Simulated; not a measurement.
# CaWO4 (I4_1/a): the host for defect calculations, part 3 of 3

Aim: the runs on the perfect crystal CaWO4 (I4_1/a) that a defect calculation needs first.

Plane-wave PAW DFT, r2SCAN; relaxation of the host's cell and atoms (the session's first sound run).

So far: The starting structure; Host cell relaxation; Primitive cell on a dense mesh; Self-consistent run; Defect free supercell relaxed from its symmetric sites.

## 6. Defect free supercell relaxed from displaced atoms

This step: plane-wave PAW DFT, r2SCAN; relaxation of the defect-free supercell from random displacements, a test of the host's stability.

pristine.rattled/input.yaml reads:

```yaml
crystal:
  lattice:
    - [5.2431229901, 5.2431229901, 0.0]
    - [-5.2431229901, 5.2431229901, 0.0]
    - [0.0, 0.0, 11.3422882984]
  atoms:
    - { symbol: Ca, position: [0.25, 0.25, 0.75] }
    - { symbol: Ca, position: [0.25, 0.75, 0.25] }
    - { symbol: Ca, position: [0.75, 0.25, 0.25] }
    - { symbol: Ca, position: [0.75, 0.75, 0.75] }
    - { symbol: Ca, position: [0.0, 0.0, 0.5] }
    - { symbol: Ca, position: [0.0, 0.5, 0.0] }
    - { symbol: Ca, position: [0.5, 0.0, 0.0] }
    - { symbol: Ca, position: [0.5, 0.5, 0.5] }
    - { symbol: W, position: [0.25, 0.25, 0.25] }
    - { symbol: W, position: [0.25, 0.75, 0.75] }
    - { symbol: W, position: [0.75, 0.25, 0.75] }
    - { symbol: W, position: [0.75, 0.75, 0.25] }
    - { symbol: W, position: [0.0, 0.0, 0.0] }
    - { symbol: W, position: [0.0, 0.5, 0.5] }
    - { symbol: W, position: [0.5, 0.0, 0.5] }
    - { symbol: W, position: [0.5, 0.5, 0.0] }
    - { symbol: O, position: [0.0439050063, 0.1973995701, 0.9140203081] }
    - { symbol: O, position: [0.0439050063, 0.6973995701, 0.4140203081] }
    - { symbol: O, position: [0.5439050063, 0.1973995701, 0.4140203081] }
    - { symbol: O, position: [0.5439050063, 0.6973995701, 0.9140203081] }
    - { symbol: O, position: [0.4560949937, 0.3026004299, 0.9140203081] }
    - { symbol: O, position: [0.4560949937, 0.8026004299, 0.4140203081] }
    - { symbol: O, position: [0.9560949937, 0.3026004299, 0.4140203081] }
    - { symbol: O, position: [0.9560949937, 0.8026004299, 0.9140203081] }
    - { symbol: O, position: [0.2060949937, 0.0526004299, 0.3359796919] }
    - { symbol: O, position: [0.2060949937, 0.5526004299, 0.8359796919] }
    - { symbol: O, position: [0.7060949937, 0.0526004299, 0.8359796919] }
    - { symbol: O, position: [0.7060949937, 0.5526004299, 0.3359796919] }
    - { symbol: O, position: [0.2939050063, 0.4473995701, 0.3359796919] }
    - { symbol: O, position: [0.2939050063, 0.9473995701, 0.8359796919] }
    - { symbol: O, position: [0.7939050063, 0.4473995701, 0.8359796919] }
    - { symbol: O, position: [0.7939050063, 0.9473995701, 0.3359796919] }
    - { symbol: O, position: [0.0526004299, 0.2939050063, 0.1640203081] }
    - { symbol: O, position: [0.0526004299, 0.7939050063, 0.6640203081] }
    - { symbol: O, position: [0.5526004299, 0.2939050063, 0.6640203081] }
    - { symbol: O, position: [0.5526004299, 0.7939050063, 0.1640203081] }
    - { symbol: O, position: [0.4473995701, 0.2060949937, 0.1640203081] }
    - { symbol: O, position: [0.4473995701, 0.7060949937, 0.6640203081] }
    - { symbol: O, position: [0.9473995701, 0.2060949937, 0.6640203081] }
    - { symbol: O, position: [0.9473995701, 0.7060949937, 0.1640203081] }
    - { symbol: O, position: [0.1973995701, 0.4560949937, 0.5859796919] }
    - { symbol: O, position: [0.1973995701, 0.9560949937, 0.0859796919] }
    - { symbol: O, position: [0.6973995701, 0.4560949937, 0.0859796919] }
    - { symbol: O, position: [0.6973995701, 0.9560949937, 0.5859796919] }
    - { symbol: O, position: [0.3026004299, 0.0439050063, 0.5859796919] }
    - { symbol: O, position: [0.3026004299, 0.5439050063, 0.0859796919] }
    - { symbol: O, position: [0.8026004299, 0.0439050063, 0.0859796919] }
    - { symbol: O, position: [0.8026004299, 0.5439050063, 0.5859796919] }
basis:
  ecutwfc: 500
  xc_grid: 2
hamiltonian:
  xc: r2scan
kpoints:
  mp_grid: { grid: [1, 1, 1] }
scf:
  occupations: { method: fermi_dirac, width: 0.01 }
  max_iter: 80
output:
  forces: true
relax:
  f_tol: 0.01
  max_steps: 120
  random_displacement: { amplitude: 0.08, seed: 57 }
checkpoint:
  write: "../pristine.rattled.run"
  compress: false
  write_wavefunctions: false
  write_every: 100000
```

Command:

```bash
> dft run input.yaml --threads 4 --pin off --max-ram 7536MiB --backend cpu --events-out ev --progress --plain --runs-dir out
```

Numbers of over 12 decimals in the logs are rounded to 6 here.

What it wrote:

```text
[...]
Crystal: 48 atoms, lattice volume = 623.607 Å³
Basis set: ecut = 500 eV, 15865 PW (Γ), exchange–correlation on 120×120×180 points (8 copies of the dense FFT grid, shifted against one another)
Bands: 240, of which v1, the nominal top of the filled ones, is band 192 counted from 1 (191 counted from 0)
Symmetry: 1 space group operations
k-points: 1
[...]
SCF iter   1: F=—  HF=-115996.733961 eV  |F-HF|=—  |Δ(HF+E_count)|=         —  Δρ=1.10e-2  dr2=1.00e0  dr2_τ=3.15e0  ethr=1.77e-3  ⟨swp⟩=6.0  Hψ=949  notcnv=0  defer=16
[...]
SCF iter   8: F=-115997.362231 eV  HF=-115997.362231 eV  |F-HF|=1.67e-7  |Δ(HF+E_count)|=   1.60e-6  Δρ=9.22e-6  dr2=4.77e-7  dr2_τ=5.69e-8  ethr=6.51e-10  ⟨swp⟩=3.0  Hψ=813  notcnv=0
SCF 1 converged in 8 iterations: F = -115997.362231 eV  dr2 = 4.77e-7
[...]
relax step   1: F+E_penalty+E_count = -115997.36223098 eV  Δ(F+E_penalty+E_count) = +0.000e0 eV  max|allowed force component| = 7.574e0 eV/Å  Δτ_max = 0.0000 Å  (8 SCF iters, dr2 threshold 2.50e-6 eV, accepted)
[...]
relax step   2: F+E_penalty+E_count = -115999.85249008 eV  Δ(F+E_penalty+E_count) = -2.490e0 eV  max|allowed force component| = 1.824e0 eV/Å  Δτ_max = 0.1943 Å  (7 SCF iters, dr2 threshold 1.00e-4 eV, accepted)
relax step   3: F+E_penalty+E_count = -116000.62760153 eV  Δ(F+E_penalty+E_count) = -7.751e-1 eV  max|allowed force component| = 6.238e-2 eV/Å  Δτ_max = 0.1771 Å  (7 SCF iters, dr2 threshold 1.00e-4 eV, accepted)
relax step   4: F+E_penalty+E_count = -116000.62761110 eV  Δ(F+E_penalty+E_count) = -9.568e-6 eV  max|allowed force component| = 6.266e-2 eV/Å  Δτ_max = 0.0000 Å  (5 SCF iters, accepted)
relax step   5: F+E_penalty+E_count = -116000.63298742 eV  Δ(F+E_penalty+E_count) = -5.376e-3 eV  max|allowed force component| = 4.770e-3 eV/Å  Δτ_max = 0.0165 Å  (7 SCF iters, dr2 threshold 2.45e-7 eV, accepted)
[...]
SCF iter   2: F=-116000.632988 eV  HF=-116000.632987 eV  |F-HF|=1.83e-8  |Δ(HF+E_count)|=   2.15e-8  Δρ=3.42e-6  dr2=5.76e-8  dr2_τ=1.21e-8  ethr=2.60e-11  ⟨swp⟩=3.0  Hψ=735  notcnv=0
SCF 6 converged in 2 iterations: F = -116000.632988 eV  dr2 = 5.76e-8
relax step   6: F+E_penalty+E_count = -116000.63298751 eV  Δ(F+E_penalty+E_count) = -9.063e-8 eV  max|allowed force component| = 4.790e-3 eV/Å  Δτ_max = 0.0000 Å  (2 SCF iters, accepted)
[...]
SCF iter   2: F=-116000.632988 eV  HF=-116000.632988 eV  |F-HF|=1.07e-8  |Δ(HF+E_count)|=   1.77e-8  Δρ=2.01e-6  dr2=2.28e-8  dr2_τ=2.19e-9  ethr=1.50e-11  ⟨swp⟩=3.0  Hψ=564  notcnv=0
SCF 7 converged in 2 iterations: F = -116000.632988 eV  dr2 = 2.28e-8
SCF converged after 2 iterations
Free energy (F): -116000.632988 eV
[...]
Internal energy: -116000.632988 eV  (E = F + TS)
E sigma→0 (E₀):  -116000.632988 eV
Fermi energy:    9.236785 eV
[...]
--- Forces (eV/Å), atoms counted from 1 ---
  atom   1  Ca    -0.00028046     0.00010412    -0.00001252
  atom   2  Ca    -0.00086951     0.00011366    -0.00028857
  atom   3  Ca    -0.00013807     0.00013222    -0.00009459
  atom   4  Ca     0.00056667    -0.00035123     0.00101497
  atom   5  Ca    -0.00076125     0.00145955    -0.00231903
  atom   6  Ca    -0.00117167    -0.00003390    -0.00016048
  atom   7  Ca     0.00053455     0.00055924     0.00013589
  atom   8  Ca     0.00012424     0.00020820    -0.00358864
  atom   9  W      0.00058240    -0.00047824    -0.00375507
  atom  10  W     -0.00008452     0.00074624     0.00209938
  atom  11  W      0.00024711     0.00131082     0.00184025
  atom  12  W     -0.00012954     0.00186248    -0.00487689
  atom  13  W     -0.00048833     0.00020888    -0.00143427
  atom  14  W      0.00183867     0.00096218     0.00364803
  atom  15  W     -0.00014771     0.00251675     0.00004025
  atom  16  W      0.00254870     0.00130589     0.00267374
  atom  17  O     -0.00162897    -0.00433770     0.00239452
  atom  18  O      0.00126995    -0.00170821     0.00175507
  atom  19  O      0.00049032    -0.00132786     0.00204351
  atom  20  O     -0.00186131    -0.00037614     0.00125765
  atom  21  O      0.00114217     0.00130942     0.00267015
  atom  22  O      0.00227582     0.00001198     0.00004487
  atom  23  O      0.00369864    -0.00066283     0.00082873
  atom  24  O     -0.00114134     0.00384451     0.00268928
  atom  25  O      0.00259963     0.00062262    -0.00159639
  atom  26  O     -0.00055619     0.00258836    -0.00237204
  atom  27  O     -0.00033448     0.00237828    -0.00306400
  atom  28  O      0.00360406    -0.00315499     0.00070133
  atom  29  O     -0.00294046     0.00100165     0.00087586
  atom  30  O     -0.00311614    -0.00098801    -0.00197426
  atom  31  O     -0.00081199    -0.00263930    -0.00265998
  atom  32  O     -0.00076489    -0.00159054    -0.00197513
  atom  33  O     -0.00001401    -0.00304160     0.00234945
  atom  34  O      0.00034911    -0.00275558     0.00257689
  atom  35  O     -0.00083009    -0.00065986     0.00241542
  atom  36  O      0.00266753    -0.00038698     0.00053876
  atom  37  O     -0.00078734     0.00145241     0.00298708
  atom  38  O     -0.00190521    -0.00053881     0.00196489
  atom  39  O      0.00043919     0.00073379    -0.00332441
  atom  40  O     -0.00112269    -0.00067977     0.00019646
  atom  41  O     -0.00266780     0.00080307    -0.00409483
  atom  42  O      0.00016545     0.00261925    -0.00137298
  atom  43  O     -0.00121126     0.00187835    -0.00318991
  atom  44  O     -0.00106726    -0.00008925    -0.00167746
  atom  45  O      0.00189260    -0.00139671     0.00043978
  atom  46  O      0.00066402    -0.00149510     0.00052103
  atom  47  O     -0.00063332    -0.00142938     0.00083932
  atom  48  O     -0.00008493    -0.00059207    -0.00202731
  max |Σ_I F_I| component: 4.32e-3 eV/Å
--- Relaxed structure (6 steps of the walk, 6 accepted, 0 SCFs on fresh bases) ---
  F+E_penalty+E_count = -116000.63298751 eV   max|allowed force component| = 4.790e-3 eV/Å
  atoms:
    - { symbol: Ca, position: [0.250737, 0.249594, 0.750900] }
    - { symbol: Ca, position: [0.250724, 0.749688, 0.250909] }
    - { symbol: Ca, position: [0.750709, 0.249746, 0.250895] }
    - { symbol: Ca, position: [0.750770, 0.749667, 0.750891] }
    - { symbol: Ca, position: [0.000712, -0.000263, 0.500952] }
    - { symbol: Ca, position: [0.000743, 0.499624, 0.000911] }
    - { symbol: Ca, position: [0.500691, -0.000390, 0.000912] }
    - { symbol: Ca, position: [0.500734, 0.499693, 0.500963] }
    - { symbol: W, position: [0.250724, 0.249722, 0.250930] }
    - { symbol: W, position: [0.250778, 0.749550, 0.750869] }
    - { symbol: W, position: [0.750712, 0.249589, 0.750960] }
    - { symbol: W, position: [0.750705, 0.749813, 0.250963] }
    - { symbol: W, position: [0.000728, -0.000435, 0.000859] }
    - { symbol: W, position: [0.000731, 0.499809, 0.500908] }
    - { symbol: W, position: [0.500732, -0.000233, 0.500911] }
    - { symbol: W, position: [0.500723, 0.499598, 0.000830] }
    - { symbol: O, position: [0.045867, 0.196694, 0.914998] }
    - { symbol: O, position: [0.045689, 0.696921, 0.414991] }
    - { symbol: O, position: [0.545646, 0.196853, 0.414951] }
    - { symbol: O, position: [0.545789, 0.696713, 0.914956] }
    - { symbol: O, position: [0.455775, 0.302470, 0.914913] }
    - { symbol: O, position: [0.455701, 0.802678, 0.415018] }
    - { symbol: O, position: [0.955683, 0.302737, 0.415002] }
    - { symbol: O, position: [0.955771, 0.802419, 0.914953] }
    - { symbol: O, position: [0.205632, 0.052644, 0.336832] }
    - { symbol: O, position: [0.205790, 0.552440, 0.836781] }
    - { symbol: O, position: [0.705787, 0.052462, 0.836880] }
    - { symbol: O, position: [0.705710, 0.552735, 0.336874] }
    - { symbol: O, position: [0.295750, 0.446854, 0.336804] }
    - { symbol: O, position: [0.295784, 0.946612, 0.836803] }
    - { symbol: O, position: [0.795714, 0.446694, 0.836871] }
    - { symbol: O, position: [0.795716, 0.946937, 0.336860] }
    - { symbol: O, position: [0.053666, 0.294765, 0.164999] }
    - { symbol: O, position: [0.053717, 0.794634, 0.664935] }
    - { symbol: O, position: [0.553686, 0.294559, 0.664963] }
    - { symbol: O, position: [0.553588, 0.794798, 0.165065] }
    - { symbol: O, position: [0.447748, 0.204670, 0.164952] }
    - { symbol: O, position: [0.447916, 0.704656, 0.664965] }
    - { symbol: O, position: [0.947860, 0.204634, 0.665113] }
    - { symbol: O, position: [0.947771, 0.704729, 0.165033] }
    - { symbol: O, position: [0.197817, 0.454705, 0.586831] }
    - { symbol: O, position: [0.197768, 0.954583, 0.086811] }
    - { symbol: O, position: [0.697742, 0.454652, 0.086832] }
    - { symbol: O, position: [0.697844, 0.954756, 0.586826] }
    - { symbol: O, position: [0.303601, 0.044750, 0.586789] }
    - { symbol: O, position: [0.303646, 0.544716, 0.086721] }
    - { symbol: O, position: [0.803667, 0.044657, 0.086779] }
    - { symbol: O, position: [0.803650, 0.544687, 0.586858] }
```

It took 23 s on 4 threads of Intel Xeon Platinum 8375C at 2.90GHz (Ice Lake), shared host; peak memory 1.1 GiB; 83 s of CPU time.

Relaxation path:

```tsv
step	energy less that of the first step (eV)	largest force component (eV/Å)
1	0.0000	7.5744
2	-2.4903	1.8243
3	-3.2654	0.0624
4	-3.2654	0.0627
5	-3.2708	0.0048
6	-3.2708	0.0048
```

The relaxation ends 68 meV an atom lower than the displaced start, with a largest force component of 0.0048 eV/Å.

## 7. Results

| Quantity | Value |
| --- | --- |
| primitive cell vectors, lengths | 6.775, 6.775, 6.775 Å |
| supercell relaxed in its symmetry less the displaced and relaxed one | 0.000 eV |
| energy an atom at the zone centre alone less that on the dense mesh | 0.013 eV |

In words: Step 2: The cell shrank by 0.5 % in volume. Step 2: First to last step the energy falls by 0.018 eV, across changes of basis; the largest move, 0.008 Å, is that of O12 and 7 other atoms alike. Step 6: The energy fell by 3.271 eV from the randomly displaced start; against the sites as typed, O17 ends farthest off, by 0.01 Å, once the mean shift is taken out. The displaced cell ends within 0.01 eV of the symmetric one relaxed in its symmetry, so no lower structure shows in this supercell. All at zero temperature.

[Logs are printed without paths, hosts, clocks, repeated set-up lines and the standing remarks that a program may print on its own settings, such as how far it seeks lower states.]

[Hosts, paths, dates, database ids (printed as entryN), source tags and the programs' standing remarks are cut or masked in the printed files.]

[Runs of the host that timed out are not shown.]

[For some hosts the program warned that the k-mesh of the response run may be too coarse for force constants and the static dielectric constant; such warnings are not always shown.]
